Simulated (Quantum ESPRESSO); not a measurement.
# BaZrO3 (Pm-3m): functionals and potentials for phonons, part 2 of 4

Aim: how far do the phonons of BaZrO3 (Pm-3m) hang on the functional and the potentials?

Quantum ESPRESSO 7.5; DFT LDA, scalar-relativistic, plane waves, PseudoDojo norm-conserving pseudopotentials.

So far. Step 2 (A first look): A gap of 3.1 eV opens on this mesh, so the crystal is taken as an insulator; the start stands at -4.9 GPa. Step 4 (Self-consistent run for the response): The cell stands at -0.029 GPa, close enough for phonons.

## 5. Linear response at Γ

At q = 0 one unit cell holds all displacements; symmetry groups them into irreducible representations that are solved one by one. The response to a field gives ε∞ and the Born charges, which polar modes need.

ph.in reads:

```
phonons
 &inputph
    prefix='x',
    outdir='./tmp',
    fildyn='g.dyn',
    tr2_ph=1.0d-18,
    epsil=.true.,
 /
0.000000000000 0.000000000000 0.000000000000
```

Launch:

```bash
> OMP_NUM_THREADS=1 mpirun -n 8 ph.x -nk 8 -in ph.in > ph.out
```

The log of the run:

```text
[banners, grids, parts of the stress and lines that vanish by symmetry left out]
[banner, memory and clock lines left out]
Program PHONON v.7.5

     ./tmp/x.save/

     IMPORTANT: XC functional enforced from input :
     Exchange-correlation= PW
                           (   1   4   0   0   0   0   0)
     Any further DFT definition will be discarded
     Please, verify this is what you really want

     G-vector sticks info

     Reading collected, re-writing distributed wavefunctions in ./tmp/

     Number and degeneracy of irreps per q-point
       N         xq(1)         xq(2)         xq(3)   N irreps
       1   0.000000000   0.000000000   0.000000000       5
        3   3   3   3   3

     Calculation of q =    0.0000000   0.0000000   0.0000000

     phonons

     bravais-lattice index     =            1
     lattice parameter (alat)  =       7.8417  a.u.
     unit-cell volume          =     482.2025 (a.u.)^3
     number of atoms/cell      =            5
     number of atomic types    =            3
     kinetic-energy cut-off    =      84.0000  Ry
     charge density cut-off    =     336.0000  Ry
     convergence threshold     =      1.0E-18
     beta                      =       0.7000
     number of iterations used =            4
     Exchange-correlation= PW
                           (   1   4   0   0   0   0   0)

     celldm(1)=    7.84169  celldm(2)=    0.00000  celldm(3)=    0.00000
     celldm(4)=    0.00000  celldm(5)=    0.00000  celldm(6)=    0.00000

     crystal axes: (cart. coord. in units of alat)
               a(1) = (  1.0000  0.0000  0.0000 )
               a(2) = (  0.0000  1.0000  0.0000 )
               a(3) = (  0.0000  0.0000  1.0000 )

     reciprocal axes: (cart. coord. in units 2 pi/alat)
               b(1) = (  1.0000  0.0000  0.0000 )
               b(2) = (  0.0000  1.0000  0.0000 )
               b(3) = (  0.0000  0.0000  1.0000 )

     Atoms inside the unit cell:

     Cartesian axes

     site n.  atom      mass           positions (alat units)
        1  Ba    137.3270   tau(    1) = (    0.00000    0.00000    0.00000  )
        2  Zr     91.2240   tau(    2) = (    0.50000    0.50000    0.50000  )
        3  O      15.9990   tau(    3) = (    0.00000    0.50000    0.50000  )
        4  O      15.9990   tau(    4) = (    0.50000    0.00000    0.50000  )
        5  O      15.9990   tau(    5) = (    0.50000    0.50000    0.00000  )

     Computing dynamical matrix for
                    q = (   0.0000000   0.0000000   0.0000000 )

     49 Sym.Ops. (with q -> -q+G )

     G cutoff =  523.3584  (  50181 G-vectors)     FFT grid: ( 45, 45, 45)
     number of k points=    20
                       cart. coord. in units 2pi/alat
        k(    1) = (   0.0000000   0.0000000   0.0000000), wk =   0.0092593
        k(    2) = (   0.0000000   0.0000000   0.1666667), wk =   0.0555556
        k(    3) = (   0.0000000   0.0000000   0.3333333), wk =   0.0555556
        [... further k-points left out ...]

     PseudoPot. # 1 for Ba read from file:
     ./pseudo/Ba.upf
     Pseudo is Norm-conserving + core correction, Zval = 10.0

     PseudoPot. # 2 for Zr read from file:
     ./pseudo/Zr.upf
     Pseudo is Norm-conserving + core correction, Zval = 12.0

     PseudoPot. # 3 for O  read from file:
     ./pseudo/O.upf
     Pseudo is Norm-conserving + core correction, Zval =  6.0

     Mode symmetry, O_h (m-3m)  point group:

     Electric field:
     Dielectric constant
     Born effective charges as d Force / d E

     Atomic displacements:
     There are    5 irreducible representations

     Representation     1      3 modes -  To be done

     Representation     2      3 modes -  To be done

     Representation     3      3 modes -  To be done

     Representation     4      3 modes -  To be done

     Representation     5      3 modes -  To be done

     Alpha used in Ewald sum =   2.8000

     Electric Fields Calculation

      iter #   1   av.it.:   7.8
      thresh= 1.000E-02 alpha_mix =  0.700 |ddv_scf|^2 =  3.357E-08

      [... iterations left out ...]
      iter #   9   av.it.:  14.4
      thresh= 1.875E-10 alpha_mix =  0.700 |ddv_scf|^2 =  1.454E-19

     End of electric fields calculation

          Dielectric constant in cartesian axis

          (       4.901880653       0.000000000       0.000000000 )
          (       0.000000000       4.901880653       0.000000000 )
          (       0.000000000       0.000000000       4.901880653 )

          Effective charges (d Force / dE) in cartesian axis without acoustic sum rule applied (asr)

           atom    1  Ba    Mean Z*:        2.73507
      Ex  (        2.73507        0.00000        0.00000 )
      Ey  (        0.00000        2.73507        0.00000 )
      Ez  (        0.00000        0.00000        2.73507 )
           atom    2  Zr    Mean Z*:        6.11431
      Ex  (        6.11431        0.00000        0.00000 )
      Ey  (        0.00000        6.11431        0.00000 )
      Ez  (        0.00000        0.00000        6.11431 )
           atom    3  O     Mean Z*:       -2.95306
      Ex  (       -4.80502        0.00000        0.00000 )
      Ey  (        0.00000       -2.02708        0.00000 )
      Ez  (        0.00000        0.00000       -2.02708 )
           atom    4  O     Mean Z*:       -2.95306
      Ex  (       -2.02708        0.00000        0.00000 )
      Ey  (        0.00000       -4.80502        0.00000 )
      Ez  (        0.00000        0.00000       -2.02708 )
           atom    5  O     Mean Z*:       -2.95306
      Ex  (       -2.02708        0.00000        0.00000 )
      Ey  (        0.00000       -2.02708        0.00000 )
      Ez  (        0.00000        0.00000       -4.80502 )

          Effective charges Sum: Mean:       -0.00979
             -0.00979        0.00000        0.00000
              0.00000       -0.00979        0.00000
              0.00000        0.00000       -0.00979

          Effective charges (d Force / dE) in cartesian axis with asr applied:
           atom    1  Ba    Mean Z*:        2.73703
      E*x (        2.73703        0.00000        0.00000 )
      E*y (        0.00000        2.73703        0.00000 )
      E*z (        0.00000        0.00000        2.73703 )
           atom    2  Zr    Mean Z*:        6.11627
      E*x (        6.11627        0.00000        0.00000 )
      E*y (        0.00000        6.11627        0.00000 )
      E*z (        0.00000        0.00000        6.11627 )
           atom    3  O     Mean Z*:       -2.95110
      E*x (       -4.80306        0.00000        0.00000 )
      E*y (        0.00000       -2.02512        0.00000 )
      E*z (        0.00000        0.00000       -2.02512 )
           atom    4  O     Mean Z*:       -2.95110
      E*x (       -2.02512        0.00000        0.00000 )
      E*y (        0.00000       -4.80306        0.00000 )
      E*z (        0.00000        0.00000       -2.02512 )
           atom    5  O     Mean Z*:       -2.95110
      E*x (       -2.02512        0.00000        0.00000 )
      E*y (        0.00000       -2.02512        0.00000 )
      E*z (        0.00000        0.00000       -4.80306 )

     Representation #   1 modes #   1   2   3

     Self-consistent Calculation

      iter #   1   av.it.:   7.7
      thresh= 1.000E-02 alpha_mix =  0.700 |ddv_scf|^2 =  5.704E-07

      [... iterations left out ...]
      iter #   9   av.it.:  14.7
      thresh= 1.057E-10 alpha_mix =  0.700 |ddv_scf|^2 =  1.059E-19

     End of self-consistent calculation

     Convergence has been achieved

     Representation #   2 modes #   4   5   6

     Self-consistent Calculation

      iter #   1   av.it.:   8.3
      thresh= 1.000E-02 alpha_mix =  0.700 |ddv_scf|^2 =  1.065E-06

      [... iterations left out ...]
      iter #   9   av.it.:  13.9
      thresh= 2.655E-10 alpha_mix =  0.700 |ddv_scf|^2 =  5.480E-20

     End of self-consistent calculation

     Convergence has been achieved

     Representation #   3 modes #   7   8   9

     Self-consistent Calculation

      iter #   1   av.it.:   6.6
      thresh= 1.000E-02 alpha_mix =  0.700 |ddv_scf|^2 =  2.855E-07

      [... iterations left out ...]
      iter #   9   av.it.:  13.9
      thresh= 1.353E-10 alpha_mix =  0.700 |ddv_scf|^2 =  2.761E-20

     End of self-consistent calculation

     Convergence has been achieved

     Representation #   4 modes #  10  11  12

     Self-consistent Calculation

      iter #   1   av.it.:   7.7
      thresh= 1.000E-02 alpha_mix =  0.700 |ddv_scf|^2 =  6.569E-07

      [... iterations left out ...]
      iter #   8   av.it.:  14.6
      thresh= 1.415E-09 alpha_mix =  0.700 |ddv_scf|^2 =  6.508E-19

     End of self-consistent calculation

     Convergence has been achieved

     Representation #   5 modes #  13  14  15

     Self-consistent Calculation

      iter #   1   av.it.:   7.3
      thresh= 1.000E-02 alpha_mix =  0.700 |ddv_scf|^2 =  2.265E-07

      [... iterations left out ...]
      iter #   7   av.it.:  15.1
      thresh= 2.004E-10 alpha_mix =  0.700 |ddv_scf|^2 =  8.218E-20

     End of self-consistent calculation

     Convergence has been achieved

     Number of q in the star =    1
     List of q in the star:
          1   0.000000000   0.000000000   0.000000000

          Dielectric constant in cartesian axis

          (       4.901880653       0.000000000       0.000000000 )
          (       0.000000000       4.901880653       0.000000000 )
          (       0.000000000       0.000000000       4.901880653 )

          Effective charges (d Force / dE) in cartesian axis without acoustic sum rule applied (asr)

           atom    1  Ba    Mean Z*:        2.73507
      Ex  (        2.73507        0.00000        0.00000 )
      Ey  (        0.00000        2.73507        0.00000 )
      Ez  (        0.00000        0.00000        2.73507 )
           atom    2  Zr    Mean Z*:        6.11431
      Ex  (        6.11431        0.00000        0.00000 )
      Ey  (        0.00000        6.11431        0.00000 )
      Ez  (        0.00000        0.00000        6.11431 )
           atom    3  O     Mean Z*:       -2.95306
      Ex  (       -4.80502        0.00000        0.00000 )
      Ey  (        0.00000       -2.02708        0.00000 )
      Ez  (        0.00000        0.00000       -2.02708 )
           atom    4  O     Mean Z*:       -2.95306
      Ex  (       -2.02708        0.00000        0.00000 )
      Ey  (        0.00000       -4.80502        0.00000 )
      Ez  (        0.00000        0.00000       -2.02708 )
           atom    5  O     Mean Z*:       -2.95306
      Ex  (       -2.02708        0.00000        0.00000 )
      Ey  (        0.00000       -2.02708        0.00000 )
      Ez  (        0.00000        0.00000       -4.80502 )

          Effective charges Sum: Mean:       -0.00979
             -0.00979        0.00000        0.00000
              0.00000       -0.00979        0.00000
              0.00000        0.00000       -0.00979

          Effective charges (d Force / dE) in cartesian axis with asr applied:
           atom    1  Ba    Mean Z*:        2.73703
      E*x (        2.73703        0.00000        0.00000 )
      E*y (        0.00000        2.73703        0.00000 )
      E*z (        0.00000        0.00000        2.73703 )
           atom    2  Zr    Mean Z*:        6.11627
      E*x (        6.11627        0.00000        0.00000 )
      E*y (        0.00000        6.11627        0.00000 )
      E*z (        0.00000        0.00000        6.11627 )
           atom    3  O     Mean Z*:       -2.95110
      E*x (       -4.80306        0.00000        0.00000 )
      E*y (        0.00000       -2.02512        0.00000 )
      E*z (        0.00000        0.00000       -2.02512 )
           atom    4  O     Mean Z*:       -2.95110
      E*x (       -2.02512        0.00000        0.00000 )
      E*y (        0.00000       -4.80306        0.00000 )
      E*z (        0.00000        0.00000       -2.02512 )
           atom    5  O     Mean Z*:       -2.95110
      E*x (       -2.02512        0.00000        0.00000 )
      E*y (        0.00000       -2.02512        0.00000 )
      E*z (        0.00000        0.00000       -4.80306 )

     Diagonalizing the dynamical matrix

     q = (    0.000000000   0.000000000   0.000000000 )

 **************************************************************************
     freq (    1) =       0.054554 [THz] =       1.819735 [cm-1]
     freq (    2) =       0.054554 [THz] =       1.819735 [cm-1]
     freq (    3) =       0.054554 [THz] =       1.819735 [cm-1]
     freq (    4) =       2.918477 [THz] =      97.349914 [cm-1]
     freq (    5) =       2.918477 [THz] =      97.349914 [cm-1]
     freq (    6) =       2.918477 [THz] =      97.349914 [cm-1]
     freq (    7) =       5.167840 [THz] =     172.380571 [cm-1]
     freq (    8) =       5.167840 [THz] =     172.380571 [cm-1]
     freq (    9) =       5.167840 [THz] =     172.380571 [cm-1]
     freq (   10) =       5.816762 [THz] =     194.026303 [cm-1]
     freq (   11) =       5.816762 [THz] =     194.026303 [cm-1]
     freq (   12) =       5.816762 [THz] =     194.026303 [cm-1]
     freq (   13) =      15.725124 [THz] =     524.533690 [cm-1]
     freq (   14) =      15.725124 [THz] =     524.533690 [cm-1]
     freq (   15) =      15.725124 [THz] =     524.533690 [cm-1]
 **************************************************************************

     Mode symmetry, O_h (m-3m)  point group:

     freq (   1-   3) =          1.8  [cm-1]   --> T_1u G_15  G_4- I
     freq (   4-   6) =         97.3  [cm-1]   --> T_1u G_15  G_4- I
     freq (   7-   9) =        172.4  [cm-1]   --> T_2u G_25  G_5-
     freq (  10-  12) =        194.0  [cm-1]   --> T_1u G_15  G_4- I
     freq (  13-  15) =        524.5  [cm-1]   --> T_1u G_15  G_4- I
```

Wall time 5.2 min (8 MPI ranks of Arm Neoverse V2, shared host).

This step gave:

```yaml
miss_of_the_charge_sum_rule: 0.009800 e
largest_acoustic_frequency_at_the_zone_centre_before_the_sum_rule: 1.82 cm⁻¹
highest_optical_zone_centre_mode_no_lo_to_term: 524.5 cm⁻¹
lowest_optical_zone_centre_mode: 97.35 cm⁻¹
mean_high_frequency_dielectric_constant: 4.902
largest_born_charge_in_size_third_of_the_trace: 6.114 e
```

Born charge (rows field, columns displacement), before the sum rule (e), principal values of the symmetric part by kind of site:

```
atom  atoms with these values    low  middle   high   mean
 Ba1                        1   2.74    2.74   2.74   2.74
 Zr2                        1   6.11    6.11   6.11   6.11
  O3                        3  -4.80   -2.03  -2.03  -2.95
```

In full for O3:

```
-4.80  0.00  0.00
 0.00 -2.03  0.00
 0.00  0.00 -2.03
```

High-frequency dielectric tensor:

```
4.90 0.00 0.00
0.00 4.90 0.00
0.00 0.00 4.90
```

The acoustic modes at Γ come out as far as 1.8 cm⁻¹ from zero, where they should vanish, a small numerical error; the Born charges miss their sum rule by 0.0098 e, which is good.

## 6. Modes with the sum rule

A rigid shift of the crystal must cost nothing, but grids and finite bases break this; the acoustic sum rule is imposed before the matrix is diagonalised again. With Born charges the intensities follow, and the static dielectric tensor.

dynmat.in reads:

```
 &input
    fildyn='g.dyn',
    asr='simple',
    fileig='dynmat.eig',
    lperm=.true.,
 /
```

Launch:

```bash
> dynmat.x -in dynmat.in > dynmat.out
```

The log of the run:

```text
[banner, memory and clock lines left out]
Program DYNMAT v.7.5

     Reading Dynamical Matrix from file g.dyn
     ...Force constants read
     ...epsilon and Z* read
     A direction for q was not specified:TO-LO splitting will be absent

     Polarizability (A^3 units)
     multiply by 0.434664 for Clausius-Mossotti correction
        22.186919    0.000000    0.000000
         0.000000   22.186919    0.000000
         0.000000    0.000000   22.186919

     IR activities are in (D/A)^2/amu units

# mode   [cm-1]    [THz]      IR
    1     -0.00   -0.0000    0.0000
    2      0.00    0.0000    0.0000
    3      0.00    0.0000    0.0000
    4     97.31    2.9174   12.9327
    5     97.31    2.9174   12.9327
    6     97.31    2.9174   12.9327
    7    172.34    5.1667    0.0000
    8    172.34    5.1667    0.0000
    9    172.34    5.1667    0.0000
   10    194.01    5.8162   20.7006
   11    194.01    5.8162   20.7006
   12    194.01    5.8162   20.7006
   13    524.52   15.7249   22.1809
   14    524.52   15.7249   22.1809
   15    524.52   15.7249   22.1809

Electronic dielectric permittivity tensor (relative, adimensional)
         4.901881    0.000000    0.000000
         0.000000    4.901881    0.000000
         0.000000    0.000000    4.901881

 ... with zone-center polar mode contributions
        64.485427   -0.000000   -0.000000
        -0.000000   64.485427    0.000000
        -0.000000    0.000000   64.485427

[end of the log left out, with the tail of the file of modes that dynmat.x writes under the same name]
```

Run time: 0.47 s. Hardware: 1 thread.

Read from the output:

* lowest optical zone-centre mode: 97.31 cm⁻¹
* mean static dielectric constant: 64.49

Unit eigenvectors of the mass-weighted matrix after the sum rule; no LO-TO term. The modes at Γ (shares of kinetic energy by element, %):

| mode | frequency (cm⁻¹) | symmetry | Ba % | Zr % | O % |
| --- | --- | --- | --- | --- | --- |
| 1 | 0.0 | acoustic | 50 | 33 | 17 |
| 2 | 0.0 | acoustic | 50 | 33 | 17 |
| 3 | 0.0 | acoustic | 50 | 33 | 17 |
| 4 | 97.3 | T1u | 42 | 9 | 49 |
| 5 | 97.3 | T1u | 42 | 9 | 49 |
| 6 | 97.3 | T1u | 42 | 9 | 49 |
| 7 | 172.3 | T2u | 0 | 0 | 100 |
| 8 | 172.3 | T2u | 0 | 0 | 100 |
| 9 | 172.3 | T2u | 0 | 0 | 100 |
| 10 | 194.0 | T1u | 8 | 56 | 36 |
| 11 | 194.0 | T1u | 8 | 56 | 36 |
| 12 | 194.0 | T1u | 8 | 56 | 36 |
| 13 | 524.5 | T1u | 0 | 2 | 97 |
| 14 | 524.5 | T1u | 0 | 2 | 97 |
| 15 | 524.5 | T1u | 0 | 2 | 97 |

Displacements in mode 4 (97.3 cm⁻¹), the largest set to 1:
```
Ba1 -0.08  0.04  0.48
Zr2  0.04 -0.02 -0.27
O3   0.09 -0.08 -1.00
O4   0.16 -0.05 -1.00
O5   0.16 -0.08 -0.58
```

Displacements in mode 12 (194.0 cm⁻¹), the largest set to 1:
```
Ba1  0.03 -0.01 -0.24
Zr2 -0.09  0.03  0.75
O3   0.03 -0.04 -1.00
O4   0.12 -0.01 -1.00
O5   0.12 -0.04 -0.23
```

Degenerate modes summed, no LO-TO term. Lines of the infrared spectrum (strongest = 100):

| position (cm⁻¹) | lines merged | label | IR intensity, relative |
| --- | --- | --- | --- |
| 97 | 3 | T1u | 58 |
| 172 | 3 | T2u | 0.0 |
| 194 | 3 | T1u | 93 |
| 525 | 3 | T1u | 100 |

Static dielectric tensor (ions relaxed, fixed cell):

```
64.49  0.00  0.00
 0.00 64.49  0.00
 0.00  0.00 64.49
```

The rule moves no optical mode by more than 0.1 cm⁻¹.

## 7. Modes along a direction of q (1 0 0)

A longitudinal polar mode sets up a macroscopic field that stiffens it; the term hangs on the direction from which q goes to zero.

dynmat.in reads:

```
 &input
    fildyn='g.dyn',
    asr='simple',
    fileig='dynmat.eig',
    q(1)=1.0,
    q(2)=0.0,
    q(3)=0.0,
 /
```

Launch:

```bash
> dynmat.x -in dynmat.in > dynmat.out
```

The log of the run:

```text
[banner, memory and clock lines left out]
Program DYNMAT v.7.5

     Reading Dynamical Matrix from file g.dyn
     ...Force constants read
     ...epsilon and Z* read

     Polarizability (A^3 units)
     multiply by 0.434664 for Clausius-Mossotti correction
        22.186919    0.000000    0.000000
         0.000000   22.186919    0.000000
         0.000000    0.000000   22.186919

     IR activities are in (D/A)^2/amu units

# mode   [cm-1]    [THz]      IR
    1      0.00    0.0000    0.0000
    2      0.00    0.0000    0.0000
    3      0.00    0.0000    0.0000
    4     97.31    2.9174   12.9327
    5     97.31    2.9174   12.9327
    6    137.76    4.1300    0.1330
    7    172.34    5.1667    0.0000
    8    172.34    5.1667    0.0000
    9    172.34    5.1667    0.0000
   10    194.01    5.8162   20.7006
   11    194.01    5.8162   20.7006
   12    365.17   10.9476    6.4124
   13    524.52   15.7249   22.1809
   14    524.52   15.7249   22.1809
   15    713.98   21.4046   49.2688

[end of the log left out, with the tail of the file of modes that dynmat.x writes under the same name]
```

Wall time 0.47 s (1 thread).

Numbers from this step:

```
highest mode moved by the LO-TO term : 714.0 cm⁻¹
```

Zone-centre frequencies as printed; negative means imaginary. Modes:

```csv
mode,frequency (cm⁻¹)
1,0
2,0
3,0
4,97.31
5,97.31
6,137.8
7,172.3
8,172.3
9,172.3
10,194
11,194
12,365.2
13,524.5
14,524.5
15,714
```

The field moves 3 modes; the highest of them now lies at 714 cm⁻¹, where the highest that moved away lay at 524.

(Part 2 of 4 ends here.)

[Host names and launcher messages were left out of these logs when they were recorded.]

[Logs are printed without paths, hosts, clocks, repeated set-up lines and the standing remarks that a program may print on its own settings, such as how far it seeks lower states.]

[Hosts, paths, dates, database ids (printed as entryN), source tags and the programs' standing remarks are cut or masked in the printed files.]
